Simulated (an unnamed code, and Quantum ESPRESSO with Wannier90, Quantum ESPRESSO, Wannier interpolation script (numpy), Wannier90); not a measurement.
## VAu4 in the unnamed code and in Quantum ESPRESSO with Wannier90

The same cell of VAu4 goes through two programs. Which numbers are robust?

Program: unnamed code, and Quantum ESPRESSO with Wannier90. Level of theory: PBE, plane waves, spinors with spin–orbit coupling; Wannier interpolation. Results are calculated unless marked as measured.

Report form: the programs' logs are mostly left out.

## (1) Set-up

Symmetry: I4/m, No. 87, tetragonal system. The conventional cell has a = 6.491 Å, b = 6.491 Å, c = 4.030 Å, α = 90.00°, β = 90.00°, γ = 90.00°. V has 12 Au at 2.86 to 2.90 Å nearest. Au has 9 Au at 2.83 to 2.98 Å and 3 V at 2.86 to 2.90 Å nearest. Farther neighbours are not listed.

Coordinates:

```cif
data_structure
_symmetry_space_group_name_H-M 'P 1'
_symmetry_Int_Tables_number 1
_cell_length_a 5.0127
_cell_length_b 5.0127
_cell_length_c 5.0127
_cell_angle_alpha 99.299
_cell_angle_beta 99.299
_cell_angle_gamma 132.595
_cell_volume 84.90
loop_
_atom_site_label
_atom_site_type_symbol
_atom_site_fract_x
_atom_site_fract_y
_atom_site_fract_z
_atom_site_occupancy
V1 V 0.00000 0.00000 0.00000 1
Au2 Au 0.60342 0.20474 0.80816 1
Au3 Au 0.39658 0.79526 0.19184 1
Au4 Au 0.20474 0.39658 0.60133 1
Au5 Au 0.79526 0.60342 0.39867 1
```

The cell is taken from the Materials Project. The cell comes from a database of computed structures and need not be a phase that has been made.

## (2) The state with spin–orbit coupling, the unnamed code

Without spin–orbit coupling the anomalous Hall conductivity of a collinear magnet vanishes, so the run uses two-component states. It also sets the energy scale for the windows of the Wannier step. With the coupling on, the direction of the moments lowers the symmetry and decides which components may be finite. A path through the zone is solved too, as a test for the model.

Starting order: parallel moments, majority spin along (0.00, 0.00, 1.00).

The input, input.yaml:

```yaml
crystal:
  lattice:
    - [-3.2455251747, 3.2455251747, 2.01502802]
    - [3.2455251747, -3.2455251747, 2.01502802]
    - [3.2455251747, 3.2455251747, -2.01502802]
  atoms:
    - { symbol: V, position: [0.0, 0.0, 0.0], spin: 1.5, spin_axis: [0.0, 0.0, 1.0] }
    - { symbol: Au, position: [0.60341642, 0.20474355, 0.80815997] }
    - { symbol: Au, position: [0.39658358, 0.79525645, 0.19184003] }
    - { symbol: Au, position: [0.20474355, 0.39658358, 0.60132713] }
    - { symbol: Au, position: [0.79525645, 0.60341642, 0.39867287] }
kpoints:
  mp_grid: { grid: [6, 6, 6] }
  band_path:
    path:
      - [0.0, 0.0, 0.0]
      - [-0.5, 0.5, 0.0]
      - [-0.5, 0.5, 0.5]
      - [0.0, 0.0, 0.0]
      - [-0.3463678619, -0.3463678619, 0.3463678619]
      - [-0.6536321381, 0.3463678619, 0.6536321381]
    npoints: 15
scf:
  occupations: { method: fermi_dirac, width: 0.05 }
  n_extra_bands: 43
  max_iter: 120
  lower_state_search: "off"
hamiltonian:
  xc: pbe
  pseudopotentials: { kind: nc_fr }
magnetization:
  noncollinear: true
  spin_orbit: true
basis:
  ecutwfc: 910.0
output:
  write_bands: true
  eigenvalues: true
checkpoint:
  write: ck
```

Command:

```console
$ dft run input.yaml --threads 8 --pin off --max-ram 16384MiB --backend cpu --events-out ev --progress --plain --runs-dir out
```

Wall time 3.6 min (8 threads of Arm Neoverse V2, shared host); peak memory 4.6 GiB.

Read from the output:

- Fermi energy: 19.49 eV
- magnetization: 1.967 μB

The run ends ferromagnetic, in the typed pattern.

The cutoff lies under the one recommended for these potentials, to save time; total energies need not be converged at it.

## (3) The Wannier set

The dense sums are done on a tight-binding model made from this coarse mesh. The frozen window covers the Fermi energy, where the model has to be best; the outer window reaches high to give the trial orbitals states to project on.

Trial orbitals: V 4s, V 4p, V 3d, Au 6s, Au 6p and Au 5d (90 spinor functions). The windows are counted from the Fermi energy of the run before: outer to 37.7 eV above it, frozen to 3.0 eV.

input.yaml, the sections that differ from step 2:

```yaml
kpoints:
  mp_grid: { grid: [6, 6, 6] }
checkpoint:
  read: ck
  post_process_only: true
output:
  wannier:
    kmesh: [4, 4, 4]
    projections:
      - { species: V, l: s, shell: 4 }
      - { species: V, l: p, shell: 4 }
      - { species: V, l: d, shell: 3 }
      - { species: Au, l: s, shell: 6 }
      - { species: Au, l: p, shell: 6 }
      - { species: Au, l: d, shell: 5 }
    seedname: w
    disentanglement:
      window: [9.74, 57.15]
      frozen_window: [9.74, 22.49]
      conv_tol: 1.0e-07
      mix: 1.0
    minimise: true
    stability_check: false
    conv_tol: 1.0e-05
    max_iter: 1500
    write_tb: true
    ahc: { kmesh: [12, 12, 12], sigma_tolerance_s_per_cm: 50.0 }
# crystal, scf, hamiltonian, magnetization, basis: as in step 2
```

The job ended after 10 min (8 threads; peak memory 7.3 GiB).

Numbers from this step:

```yaml
gauge_invariant_spread: 70.41 Å²
total_spread: 88.34 Å²
line_searches_of_the_spread: 571
subspace_iterations: 121
```

The run warns that some states missed the solver's threshold; the test on the path below shows whether that reached the model.

## (4) Sums over the zone

Now the model is summed over the zone. Several meshes show the convergence; the finer ones use the symmetry of the state to skip equivalent points.

A script picks the subspace from the projections, lowers the spread by a short descent, and takes spin and orbital operators from the orthonormalised projections. Pairs of states closer than 0.02 eV are damped in the spin and orbital sums (the key broadening serves the optics alone). Meshes are rounded to multiples of the Wannier mesh, and the results are averaged over the point group, which imposes its zeros and equalities. The tops of the windows are set anew from the energies on the Wannier mesh. Vectors are given as (σ_yz, σ_zx, σ_xy). The axis is that of the majority spin, which the programs print as a positive magnetization (up less down electrons); the magnetic moment of electrons points against their spin, so papers that count along it give the other sign.

The input, berry.in:

```
seed = w
model = projections
fermi_energy = 19.49346
temperature = 300
threads = 8
electrons = 49
moments = -0.000 -0.000 1.698  -0.000 -0.000 0.001  -0.000 -0.000 0.001  -0.000 -0.000 0.001  0.000 -0.000 0.001
meshes = 16 16 16  36 36 36  56 56 56
reduce_mesh = true
outer_window = 9.74 57.07
frozen_window = 9.74 22.49
subspace_iterations = 15
spread_steps = 150
start = atomic
broadening = 0.1
plane = -0.5 -0.5 -0.0  1 0 0  0 1 0
plane_points = 61
node_window = 0.2
node_mesh = 10
tight_binding_limit = true
bands_file = bands.tsv
path = 0 0 0  -0.5 0.5 -0  -0.5 0.5 0.5  0 0 0  -0.34636786 -0.34636786 0.34636786  -0.65363214 0.34636786 0.65363214
check_window = 1.5
```

Command:

```console
$ python berry.py berry.in
```

Elapsed: 10 min, on 8 threads; peak memory 2.5 GiB.

The model follows the run's bands within 1.5 eV of the Fermi energy to 5.8 meV r.m.s. and 47 meV at worst, inside the 50 and 400 meV that were set as limits.

On the meshes from coarse to fine the Hall conductivity along the spin axis at 300 K reads -1155, -1147 and -1183 S/cm. The last step changes it by about 3 %.

On the meshes from coarse to fine the spin Hall component z:xy at 300 K reads 456, 453 and 451 (hbar/e) S/cm. The last step changes it by under 1 %, so at the Fermi energy the sum has settled for this model.

T = 300 K, mesh [56, 56, 56]. The anomalous Hall conductivity, xy by shift of the Fermi energy, zero at the neutral filling:

| shift of the Fermi energy (eV) | anomalous Hall conductivity, xy (S/cm) |
| --- | --- |
| -1.50 | 573 |
| -1.40 | 378 |
| -1.30 | 140 |
| -1.20 | 125 |
| -1.10 | 119 |
| -1.00 | 101 |
| -0.90 | 109 |
| -0.80 | 44.4 |
| -0.65 | -113 |
| -0.55 | -309 |
| -0.45 | -324 |
| -0.35 | -575 |
| -0.25 | -1024 |
| -0.15 | -946 |
| -0.05 | -1088 |
| 0.00 | -1183 |
| 0.05 | -1211 |
| 0.15 | -1072 |
| 0.25 | -833 |
| 0.35 | -281 |
| 0.45 | -340 |
| 0.55 | -352 |
| 0.65 | -277 |
| 0.80 | -108 |
| 0.90 | 143 |
| 1.00 | 355 |
| 1.10 | 107 |
| 1.20 | -223 |
| 1.30 | 202 |
| 1.40 | 948 |
| 1.50 | 835 |

T = 300 K, mesh [56, 56, 56]. Spin Hall conductivity, z:xy against shift of the Fermi energy, zero at the neutral filling:

shift of the Fermi energy (eV), spin Hall conductivity, z:xy ((hbar/e) S/cm) and a bar from the least value:
```
    -1.50        737 ##############################
    -1.35        382 ############
    -1.20        286 #######
    -1.05        259 ######
    -0.95        239 #####
    -0.80        237 #####
    -0.65        348 ##########
    -0.50        326 #########
    -0.35        451 ###############
    -0.20        390 ############
    -0.05        420 ##############
     0.00        451 ###############
     0.05        579 ######################
     0.20        714 #############################
     0.35        349 ##########
     0.50        210 ###
     0.65        169 #
     0.80        180 ##
     0.95        204 ###
     1.05        146 
     1.20        253 #####
     1.35        535 ####################
     1.50        334 ##########
```

## (5) Self-consistent run, Quantum ESPRESSO

The second program starts from the same cell and the same pattern of moments (typed as fractions of the valence charge, somewhat larger).

Starting order: parallel moments, majority spin along (0.00, 0.00, 1.00).

The input, scf.in:

```
&control
  calculation = 'scf', prefix = 'w', outdir = './tmp', pseudo_dir = './pseudo'
/
&system
  ibrav = 0, nat = 5, ntyp = 2
  ecutwfc = 71
  occupations = 'smearing', smearing = 'fd', degauss = 0.003675
  nbnd = 133
  noncolin = .true., lspinorb = .true.
  starting_magnetization(1) = 0.173, angle1(1) = 0.0000, angle2(1) = 0.0000
/
&electrons
  conv_thr = 1e-09, mixing_beta = 0.4, mixing_mode = 'plain', electron_maxstep = 100
/
CELL_PARAMETERS angstrom
 -3.24552517 3.24552517 2.01502802
 3.24552517 -3.24552517 2.01502802
 3.24552517 3.24552517 -2.01502802
ATOMIC_SPECIES
 V 1.0 V.upf
 Au 1.0 Au.upf
ATOMIC_POSITIONS crystal
 V 0.00000000 0.00000000 0.00000000
 Au 0.60341642 0.20474355 0.80815997
 Au 0.39658358 0.79525645 0.19184003
 Au 0.20474355 0.39658358 0.60132713
 Au 0.79525645 0.60341642 0.39867287
K_POINTS automatic
 6 6 6 0 0 0
```

Command:

```console
$ OMP_NUM_THREADS=1 mpirun -n 8 pw.x -nk 8 -in scf.in > scf.out
```

This step gave:

* Fermi energy: 19.49 eV
* magnetization: 0, 0, 1.97 μB
* absolute magnetization: 2.28 μB

The run ends ferromagnetic, in the typed pattern.

## (6) Non-self-consistent run

This interface needs every point of a uniform mesh, without symmetry, and many empty states for the outer window.

The input, nscf.in:

```
&control
  calculation = 'nscf', prefix = 'w', outdir = './tmp', pseudo_dir = './pseudo', verbosity = 'low'
/
&system
  ibrav = 0, nat = 5, ntyp = 2
  ecutwfc = 71
  occupations = 'smearing', smearing = 'fd', degauss = 0.003675
  nbnd = 222
  noncolin = .true., lspinorb = .true.
  starting_magnetization(1) = 0.173, angle1(1) = 0.0000, angle2(1) = 0.0000
  nosym = .true., noinv = .true.
/
&electrons
  conv_thr = 1e-09, mixing_beta = 0.4, mixing_mode = 'plain', electron_maxstep = 100, diago_full_acc = .true.
/
CELL_PARAMETERS angstrom
 -3.24552517 3.24552517 2.01502802
 3.24552517 -3.24552517 2.01502802
 3.24552517 3.24552517 -2.01502802
ATOMIC_SPECIES
 V 1.0 V.upf
 Au 1.0 Au.upf
ATOMIC_POSITIONS crystal
 V 0.00000000 0.00000000 0.00000000
 Au 0.60341642 0.20474355 0.80815997
 Au 0.39658358 0.79525645 0.19184003
 Au 0.20474355 0.39658358 0.60132713
 Au 0.79525645 0.60341642 0.39867287
K_POINTS crystal
64
 0.0000000000 0.0000000000 0.0000000000 0.01562500
 0.0000000000 0.0000000000 0.2500000000 0.01562500
 0.0000000000 0.0000000000 0.5000000000 0.01562500
 ... (the rest of the uniform mesh)
```

Command:

```console
$ OMP_NUM_THREADS=1 mpirun -n 8 pw.x -nk 8 -in nscf.in > nscf.out
```

## (7) Overlaps, projections and spin matrices

Overlaps between neighbouring points give spreads and the position operator; the spin matrices serve the spin current.

The input, pw2wan.in:

```
&inputpp
  outdir = './tmp', prefix = 'w', seedname = 'w'
  write_mmn = .true., write_amn = .true., write_spn = .true., spn_formatted = .true.
/
```

Command:

```console
$ OMP_NUM_THREADS=1 mpirun -n 8 pw2wannier90.x -in pw2wan.in > pw2wannier90.out
```

## (8) Wannier90

The subspace is chosen for smoothness across the zone with the frozen states kept; with no localisation steps the functions are the projections of the trial orbitals on that subspace.

The input, w.win:

```
num_wann = 90
num_bands = 182
exclude_bands = 1-40
dis_win_max = 58.71
dis_froz_max = 22.49
dis_num_iter = 100
dis_conv_tol = 1e-7
dis_mix_ratio = 0.8
num_iter = 0
conv_tol = 1e-6
conv_window = 4
num_print_cycles = 50
guiding_centres = true
spinors = true
spn_formatted = true
write_u_matrices = true
begin projections
f=0.000000,0.000000,0.000000:s;p;d
f=0.603416,0.204744,0.808160:s;p;d
f=0.396584,0.795256,0.191840:s;p;d
f=0.204744,0.396584,0.601327:s;p;d
f=0.795256,0.603416,0.398673:s;p;d
end projections
begin unit_cell_cart
ang
 -3.24552517 3.24552517 2.01502802
 3.24552517 -3.24552517 2.01502802
 3.24552517 3.24552517 -2.01502802
end unit_cell_cart
begin atoms_frac
V 0.00000000 0.00000000 0.00000000
Au 0.60341642 0.20474355 0.80815997
Au 0.39658358 0.79525645 0.19184003
Au 0.20474355 0.39658358 0.60132713
Au 0.79525645 0.60341642 0.39867287
end atoms_frac
mp_grid = 4 4 4
begin kpoints
 0.0000000000 0.0000000000 0.0000000000
 0.0000000000 0.0000000000 0.2500000000
 0.0000000000 0.0000000000 0.5000000000
 ... (the rest of the uniform mesh)
end kpoints
```

Command:

```console
$ OMP_NUM_THREADS=1 mpirun -n 8 wannier90.x w > wannier90.out
```

This step gave:

```
gauge-invariant spread : 68.42 Å²
diagonal spread        : 7.56e-4 Å²
off-diagonal spread    : 50.07 Å²
total spread           : 118.5 Å²
```

Interpolated by postw90 (geninterp) along a path through the zone, the model misses the run's bands near the Fermi energy by 5.8 meV r.m.s. (42 meV at most).

## (9) Interpolation on dense meshes

The same sums are made on Wannier90's model.

A script takes Wannier90's subspace and gauge as they are, with no iterations of its own, and reads the exact spin matrices. Pairs of states closer than 0.02 eV are damped in the spin and orbital sums (the key broadening serves the optics alone). Meshes are rounded to multiples of the Wannier mesh, and the results are averaged over the point group, which imposes its zeros and equalities. Vectors are given as (σ_yz, σ_zx, σ_xy). The axis is that of the majority spin, which the programs print as a positive magnetization (up less down electrons); the magnetic moment of electrons points against their spin, so papers that count along it give the other sign.

The input, berry.in:

```
seed = w
model = wannier90
reduce_mesh = true
fermi_energy = 19.49367
temperature = 300
threads = 8
electrons = 49
moments = -0.000 -0.000 1.897  -0.000 0.000 -0.008  -0.000 0.000 -0.008  0.000 -0.000 -0.008  0.000 -0.000 -0.008
meshes = 16 16 16  36 36 36  56 56 56
outer_window = 9.69 58.71
frozen_window = 9.69 22.49
broadening = 0.1
plane = -0.0 -0.5 -0.5  0 1 0  0 0 1
plane_points = 61
node_window = 0.2
node_mesh = 10
```

Command:

```console
$ python berry.py berry.in
```

The job ended after 4.5 min (8 threads; peak memory 1.9 GiB).

The model follows the run's bands within 1.5 eV of the Fermi energy to 5.8 meV r.m.s. and 42 meV at worst, inside the 50 and 400 meV that were set as limits.

On the meshes from coarse to fine the Hall conductivity along the spin axis at 300 K reads -1144, -1140 and -1176 S/cm. The last step changes it by about 3 %.

On the meshes from coarse to fine the spin Hall component z:xy at 300 K reads 457, 453 and 450 (hbar/e) S/cm. The last step changes it by under 1 %, so at the Fermi energy the sum has settled for this model.

## (10) The two chains compared

Potentials: norm-conserving in the unnamed code, norm-conserving in Quantum ESPRESSO (the same PseudoDojo files). Cutoffs 910 and 966 eV, self-consistent meshes 6×6×6 and 6×6×6, smearing 0.05 and 0.05 eV.

| quantity | unnamed code | Quantum ESPRESSO |
| --- | --- | --- |
| Hall conductivity along the spin axis (S/cm) | -1183 | -1176 |
| spin Hall conductivity ((hbar/e) S/cm) | 451 | 450 |
| miss along the path near the Fermi energy, r.m.s. (eV) | 0.005809 | 0.0058 |

The runs together. Table of anomalous Hall conductivity by shift of the Fermi energy, zero at the neutral filling:

```csv
shift of the Fermi energy (eV),unnamed code (S/cm),Quantum ESPRESSO (S/cm)
-1.50,573,559
-1.35,224,213
-1.20,125,134
-1.05,84.3,90.7
-0.95,122,124
-0.80,44.4,53.6
-0.65,-113,-109
-0.50,-315,-314
-0.35,-575,-531
-0.20,-1023,-980
-0.05,-1088,-1057
0.00,-1183,-1176
0.05,-1211,-1229
0.20,-984,-1014
0.35,-281,-317
0.50,-372,-363
0.65,-277,-275
0.80,-108,-93.8
0.95,320,307
1.05,261,269
1.20,-223,-223
1.35,606,593
1.50,835,847
```

## (11) Size in conductance quanta

The volume an atom is 16.98 Å³, and its cube root, d = 2.57 Å, serves as a length scale. One conductance quantum over that length gives (e²/h)/d = 3.874×10⁻⁵ S / 2.57×10⁻⁸ cm = 1507 S/cm. The computed -1176 S/cm is -0.78 of that. For a sample with a resistivity of 50 μΩ cm (σ = 2×10⁴ S/cm, a value assumed for the example) the Hall angle would be -1176/20000 = -5.9 %.

## (12) Outcome

- Hall conductivity along the spin axis, the unnamed code: -1183 S/cm
- Hall conductivity along the spin axis, Quantum ESPRESSO: -1176 S/cm
- spin Hall conductivity, the unnamed code: 451 (hbar/e) S/cm
- spin Hall conductivity, Quantum ESPRESSO: 450 (hbar/e) S/cm

The Hall conductivities, -1183 and -1176, differ by 0.59 % of the larger, which lies inside the last mesh step of the sums (36), so no difference between the programs is shown. The spin Hall conductivities, 451 and 450, differ by 0.22 % of the larger. A shift of the Fermi energy by ±0.1 eV moves the largest component of the unnamed-code model between -1216 and -971 S/cm. Leaving out the off-diagonal position elements (the tight-binding limit) moves the Hall vector by 0.20 %. Over the scan the two curves (xy) lie furthest apart at a shift of 0.15 eV (-1072 against -1125), which is 4.3 % of the larger curve's peak. Both models are summed by one script on like meshes, so this tests the states and the Wannier functions, not the sum. The spin operators differ too: projected for the unnamed code, exact for Quantum ESPRESSO. postw90, at 0 K, on coarse meshes and at the typed Fermi energy, gives a Hall vector of (-21, -7, -959) S/cm on 12×12×12 and a spin Hall component z:xy of 368 on 12×12×12; sums at 0 K on such meshes scatter, so these are rough checks. The self-consistent runs give net moments of 1.97 and 1.97 μB a cell. In the results only the spin Hall component with the spin along the moments is given; where spin–orbit splittings are small, it also hangs on the damping of close pairs (0.02 eV here). Only the intrinsic part is computed; wherever there are carriers, scattering adds side-jump and skew parts of either sign. The typed magnetic state was kept; it was not shown to be the lowest, and a real sample may order otherwise. The cell comes from a database of computed structures and need not be a phase that has been made.

[Logs and program files are shortened in this print: banners, set-up blocks, solver, clock and traceback lines can be left out without a mark of their own.]

[Logs are printed without paths, hosts, clocks, repeated set-up lines and the standing remarks that a program may print on its own settings, such as how far it seeks lower states.]

[Hosts, paths, dates, database ids (printed as entryN), source tags and the programs' standing remarks are cut or masked in the printed files.]

[Where a cell is said to come from a database of computed structures, the database is the Materials Project.]

[Lattice constants of own cells that a recipe calls measured were typed without a cited source.]

[This study's Quantum ESPRESSO runs used version 7.5.]
